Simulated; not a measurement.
# Direct or indirect: TePdS sheet (P3m1)

```
Te Pd S
1.0
     3.79923    0.00000    0.00000
    -1.89962    3.29023    0.00000
     0.00000    0.00000   28.94928
Te Pd S
1 1 1
Direct
  0.66667 0.33333 0.36849
  0.00000 0.00000 0.31841
  0.33333 0.66667 0.27799
```

Method: PBE, independent particles, without spin-orbit coupling, line width 0.1 eV (Gaussian). The band structure gives a fundamental gap of 0.43 eV. The spectrum of vertical transitions near the edge:

```json
{"E (eV)": "0.00", "absorbance (%), E ∥ xy": "0.00"}
{"E (eV)": "0.12", "absorbance (%), E ∥ xy": "0.00"}
{"E (eV)": "0.24", "absorbance (%), E ∥ xy": "0.00"}
{"E (eV)": "0.36", "absorbance (%), E ∥ xy": "0.00"}
{"E (eV)": "0.48", "absorbance (%), E ∥ xy": "0.00"}
{"E (eV)": "0.60", "absorbance (%), E ∥ xy": "0.05"}
{"E (eV)": "0.72", "absorbance (%), E ∥ xy": "2.51"}
{"E (eV)": "0.84", "absorbance (%), E ∥ xy": "10.15"}
{"E (eV)": "0.96", "absorbance (%), E ∥ xy": "12.81"}
{"E (eV)": "1.08", "absorbance (%), E ∥ xy": "13.97"}
{"E (eV)": "1.20", "absorbance (%), E ∥ xy": "15.49"}
{"E (eV)": "1.32", "absorbance (%), E ∥ xy": "14.37"}
{"E (eV)": "1.44", "absorbance (%), E ∥ xy": "14.18"}
{"E (eV)": "1.56", "absorbance (%), E ∥ xy": "12.31"}
{"E (eV)": "1.68", "absorbance (%), E ∥ xy": "11.06"}
{"E (eV)": "1.80", "absorbance (%), E ∥ xy": "10.57"}
{"E (eV)": "1.92", "absorbance (%), E ∥ xy": "9.22"}
{"E (eV)": "2.04", "absorbance (%), E ∥ xy": "9.23"}
```

Is the gap direct or indirect, and about where do vertical transitions set in?

Indirect, by the band path, whose least direct gap is 0.80 eV. The curves fit this: they stay near zero above 0.43 eV and rise only from about 0.8 eV, though a forbidden direct transition would look alike. Lines are broadened by 0.1 eV, which spreads the edge, and phonons, which would give weak absorption from the fundamental gap up, are left out.

Note: cells built here by substitution need not match a known phase.

Wall times of the underlying runs (PBE, TePdS, 3 atoms, k-mesh 8×8×1, cutoff 420 eV), all on 4 threads of Intel Xeon 6975P-C (Granite Rapids), shared host:

| run | dense mesh | wall time |
| --- | --- | --- |
| cell relaxation | – | 7 s |
| SCF and bands | – | 4.3 s |
| SCF and optical response | 15×15×1 | 21 s |

[Logs are printed without paths, hosts, clocks, repeated set-up lines and the standing remarks that a program may print on its own settings, such as how far it seeks lower states.]
